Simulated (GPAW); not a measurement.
# Near-edge structure at the O K edge of Ag2O (Pn-3m), part 2 of 2

What does one-electron theory with a core hole give for the O K edge of Ag2O (Pn-3m)?

GPAW 26.7.0; X-ray absorption from dipole matrix elements to empty bands, plane-wave PAW RPBE.

So far. Step 5 (Spectrum with XCH, O atom 5): Main maxima below 24 eV (height): 1.5 eV (2.70), 3.7 eV (1.08), 6.0 eV (0.95), 10.5 eV (1.40), 19.4 eV (0.90) and 23.8 eV (1.09).  Step 5 (Spectrum with XCH, O atom 5): The total-energy difference is 539.02 eV. One term is added: -8.91 eV, since the hole is spin-paired here and a spin-polarised one costs that much less in the free atom (computed apart). The photon energy is then 530.12 eV. The functional leaves an error of a few eV in such absolute values.

The database entry behind the starting cell is an old determination (1922), so it need not match the best structure at ambient conditions.

### 7. Spectrum with XCH, O atom 5

A smaller cell brings the holes closer; here they are 4.7 Å apart.

Changed against the first core-hole run: supercell atoms from 12 to 6.

The input, xas.py:

```python
import numpy as np
from ase import Atoms
from ase.parallel import parprint, paropen
from gpaw import GPAW, PW, FermiDirac, Mixer, MixerDif, setup_paths
from gpaw.test import gen
setup_paths.insert(0, '.')
gen('O', name='fch1s', xcname='RPBE', corehole=(1, 0, 1), write_xml=True)
from gpaw.mpi import world
world.barrier()

atoms = Atoms('Ag4O2',
    cell=[[4.718, 0, 0],
     [0, 4.718, 0],
     [0, 0, 4.718]],
    scaled_positions=[[0.75, 0.25, 0.75],
     [0.75, 0.75, 0.25],
     [0.25, 0.75, 0.75],
     [0.25, 0.25, 0.25],
     [0.5, 0.5, 0.5],
     [0, 0, 0]],
    pbc=True)
atoms.calc = calc = GPAW(legacy_gpaw=True, mode=PW(500), xc='RPBE', setups={4: 'fch1s'},
    kpts={'size': (5, 5, 5), 'gamma': True}, occupations=FermiDirac(0.1),
    charge=-1, mixer=Mixer(0.1, 5, 50), maxiter=150,
    convergence={'density': 0.0001}, txt='scf.txt')
energy = atoms.get_potential_energy() + calc.get_reference_energy()
ef = calc.get_fermi_level()
out = dict(energy=energy, fermi=ef, forces=atoms.get_forces().tolist())
parprint(f'all-electron energy {energy:.4f} eV, Fermi level {ef:.4f} eV')
ev = np.array([[calc.get_eigenvalues(k, s) for k in range(len(calc.get_ibz_k_points()))] for s in range(calc.get_number_of_spins())])
out['homo'], out['lumo'], out['counts'] = ev[ev < ef].max(), ev[ev > ef].min(), sorted(set((ev < ef).sum((0, 2)).tolist()))
out['filled'] = (ev[:, 0] < ef).sum(1).tolist()

from ase.units import Ha
from gpaw.xas import dipole_matrix_elements
nb = int(calc.get_number_of_electrons() / 2) + 66
top, nb = nb, nb + 8 + nb // 12
nscf = calc.fixed_density(kpts={'size': (7, 7, 7), 'gamma': True}, nbands=nb,
    convergence={'bands': top, 'eigenstates': 1e-5}, maxiter=60, txt='nscf.txt')
cell = atoms.cell.array
ops = [cell.T @ U.T @ np.linalg.inv(cell.T) for U in nscf.wfs.kd.symmetry.op_scc]
E = np.arange(-6, 34, 0.1)
fwhm = np.interp(E, [4, 25], [0.9, 3.5])
Y, X, zero, highest = 0, 0, 1e9, 1e9
for spin in range(nscf.get_number_of_spins()):
    wfs = nscf.wfs
    A = dipole_matrix_elements(wfs.setups[4])
    eps = np.zeros((wfs.kd.nibzkpts, nb))
    d = np.zeros((3, A.shape[1], wfs.kd.nibzkpts, nb), complex)
    for kpt in wfs.kpt_u:
        if kpt.s == spin and 4 in kpt.P_ani:
            eps[kpt.k] = kpt.eps_n * Ha
            d[:, :, kpt.k] = (kpt.weight * wfs.nspins / 2) ** 0.5 * np.inner(A, kpt.P_ani[4])
    world.sum(eps)
    world.sum(d)
    T = np.einsum('amkn,bmkn->abkn', d, d.conj()).real
    T = sum(np.einsum('ai,ijkn,bj->abkn', R, T, R) for R in ops) / len(ops)
    empty = eps > ef
    zero, highest = min(zero, eps[empty].min()), min(highest, eps[:, top - 1].min())
    lines = [(eps, T, empty)] if spin == 0 else lines + [(eps, T, empty)]
for eps, T, empty in lines:
    f = np.einsum('aakn->akn', T).reshape(3, -1)
    x = eps.ravel() - zero
    w = np.interp(x, E, fwhm) / 2.35482
    g = np.exp(-0.5 * ((E[:, None] - x) / w) ** 2) / (w * (2 * np.pi) ** 0.5)
    Y = Y + (f * empty.ravel()) @ g.T
    X = X + (f * ~empty.ravel()) @ g.T
out.update(E=E.round(2).tolist(), xas=Y.tolist(), xes=X.tolist(), zero=zero, valid=highest - zero, nk=len(eps), nb=nb)
for i in range(0, len(E), 10):
    parprint(f'{E[i]:7.2f}', *(f'{v:10.3e}' for v in Y[:, i]))
import json
with paropen('out.json', 'w') as f:
    json.dump(out, f)
```

Run with:

```bash
OMP_NUM_THREADS=1 mpirun -n 4 gpaw python xas.py
```

Run time: 30 s. Hardware: 4 MPI ranks of Intel Xeon Platinum 8559C (Emerald Rapids), shared host; peak memory 0.28 GiB; 2 min of CPU time.

| E (eV) | first run | this run |
| --- | --- | --- |
| -2.0 | 0.00 | 0.00 |
| -1.0 | 0.00 | 0.01 |
| 0.0 | 0.57 | 0.78 |
| 1.0 | 2.21 | 2.49 |
| 2.0 | 2.22 | 1.45 |
| 3.0 | 0.78 | 0.75 |
| 4.0 | 1.00 | 0.83 |
| 5.0 | 0.71 | 1.23 |
| 6.0 | 0.95 | 0.94 |
| 7.0 | 0.82 | 0.83 |
| 8.0 | 0.88 | 1.00 |
| 9.0 | 1.16 | 1.18 |
| 10.0 | 1.37 | 1.27 |
| 11.0 | 1.34 | 1.26 |
| 12.0 | 0.96 | 0.86 |
| 13.0 | 0.68 | 0.60 |
| 14.0 | 0.57 | 0.57 |
| 15.0 | 0.58 | 0.68 |
| 16.0 | 0.61 | 0.69 |
| 17.0 | 0.63 | 0.68 |
| 18.0 | 0.75 | 0.80 |
| 19.0 | 0.89 | 0.91 |
| 20.0 | 0.88 | 0.87 |
| 21.0 | 0.83 | 0.84 |
| 22.0 | 0.91 | 0.92 |
| 23.0 | 1.04 | 1.04 |
| 24.0 | 1.09 | 1.06 |
| 25.0 | 1.02 | 0.97 |
| 26.0 | 0.91 | 0.88 |
| 27.0 | 0.84 | 0.84 |
| 28.0 | 0.78 | 0.78 |
| 29.0 | 0.71 | 0.71 |
| 30.0 | 0.64 | 0.65 |
| 31.0 | 0.61 | 0.63 |
| 32.0 | 0.65 | 0.69 |

Against the first run the r.m.s. difference is 17 %. The highest intensity below 16 eV goes from 1.5 eV (2.70) to 1.3 eV (2.66).

The photon energy of the zero moves by +0.11 eV.

### 8. With and without the hole

Both curves are counted from their own zero, so only the shift of weight within the empty states shows.

| E (eV) | no hole | XCH |
| --- | --- | --- |
| -2.0 | 0.00 | 0.00 |
| -1.0 | 0.00 | 0.00 |
| 0.0 | 0.08 | 0.57 |
| 1.0 | 0.69 | 2.21 |
| 2.0 | 1.89 | 2.22 |
| 3.0 | 2.72 | 0.78 |
| 4.0 | 1.30 | 1.00 |
| 5.0 | 1.20 | 0.71 |
| 6.0 | 0.80 | 0.95 |
| 7.0 | 1.02 | 0.82 |
| 8.0 | 0.77 | 0.88 |
| 9.0 | 0.69 | 1.16 |
| 10.0 | 0.94 | 1.37 |
| 11.0 | 1.32 | 1.34 |
| 12.0 | 1.39 | 0.96 |
| 13.0 | 1.09 | 0.68 |
| 14.0 | 0.78 | 0.57 |
| 15.0 | 0.60 | 0.58 |
| 16.0 | 0.56 | 0.61 |
| 17.0 | 0.55 | 0.63 |
| 18.0 | 0.54 | 0.75 |
| 19.0 | 0.60 | 0.89 |
| 20.0 | 0.71 | 0.88 |
| 21.0 | 0.74 | 0.83 |
| 22.0 | 0.70 | 0.91 |
| 23.0 | 0.71 | 1.04 |
| 24.0 | 0.80 | 1.09 |
| 25.0 | 0.87 | 1.02 |
| 26.0 | 0.87 | 0.91 |
| 27.0 | 0.82 | 0.84 |
| 28.0 | 0.76 | 0.78 |
| 29.0 | 0.70 | 0.71 |
| 30.0 | 0.62 | 0.64 |
| 31.0 | 0.54 | 0.61 |
| 32.0 | 0.50 | 0.65 |

With each curve scaled to its own mean, the area from −2 to 6 eV with the hole is 8.0 against 8.4, and the centre of weight from −1 to 20 eV moves by -0.0 eV (first and strongest maxima below 20 eV: 2.9 eV (2.74), 4.8 eV (1.23) and 11.6 eV (1.42) without the hole, 1.5 eV (2.70), 3.7 eV (1.08) and 10.5 eV (1.40) with it); the shape changes all the same, by 53 % r.m.s.

### 9. Outcome

| Quantity | Value |
| --- | --- |
| absorber and edge | O K, atom 5 of the ground-state input (counted from 1) |
| surroundings | 4 Ag at 2.04 Å (tetrahedral, site symmetry -43m) |
| highest intensity below 16 eV | 1.5 eV above the zero, height 2.70 |
| photon energy of the zero, with the added terms | 530.1 eV (raw 539.0 eV; uncertain by a few eV) |

What this shows: The O K edge of atom 5, with 4 Ag at 2.04 Å (tetrahedral, site symmetry -43m), has its highest intensity of the first 16 eV at 1.5 eV above the zero, near 532 eV in photon energy (uncertain by a few eV), 2.7 times the mean level of the first 20 eV (Gaussian full width 0.9 eV up to 4 eV, rising linearly to 3.5 eV at 25 eV). With each curve scaled to its own mean, the area from −2 to 6 eV with the hole is 8.0 against 8.4, and the centre of weight from −1 to 20 eV moves by -0.0 eV (first and strongest maxima below 20 eV: 2.9 eV (2.74), 4.8 eV (1.23) and 11.6 eV (1.42) without the hole, 1.5 eV (2.70), 3.7 eV (1.08) and 10.5 eV (1.40) with it); the shape changes all the same, by 53 % r.m.s. Changing the supercell atoms from 12 to 6 alters the shape by 17 % r.m.s., a modest effect on the whole. The unit cell's mesh shows no gap over 0.35 eV. That is right for a metallic compound; for a small-gap or correlated insulator it would be the fault of the functional or of the assumed magnetic order, and the hole would be screened too well. The structure is a published determination, not relaxed.

[Logs are printed without paths, hosts, clocks, repeated set-up lines and the standing remarks that a program may print on its own settings, such as how far it seeks lower states.]

[Hosts, paths, dates, database ids (printed as entryN), source tags and the programs' standing remarks are cut or masked in the printed files.]

[Lists of maxima count a maximum above −3 eV only where it reaches 4 % of the highest in the window and stands out from its surroundings by 2 % of it (1.5 % where it reaches 55 %); shoulders and weaker maxima are passed over, and of the rest the first, up to two pre-edge ones and the few strongest are named.]
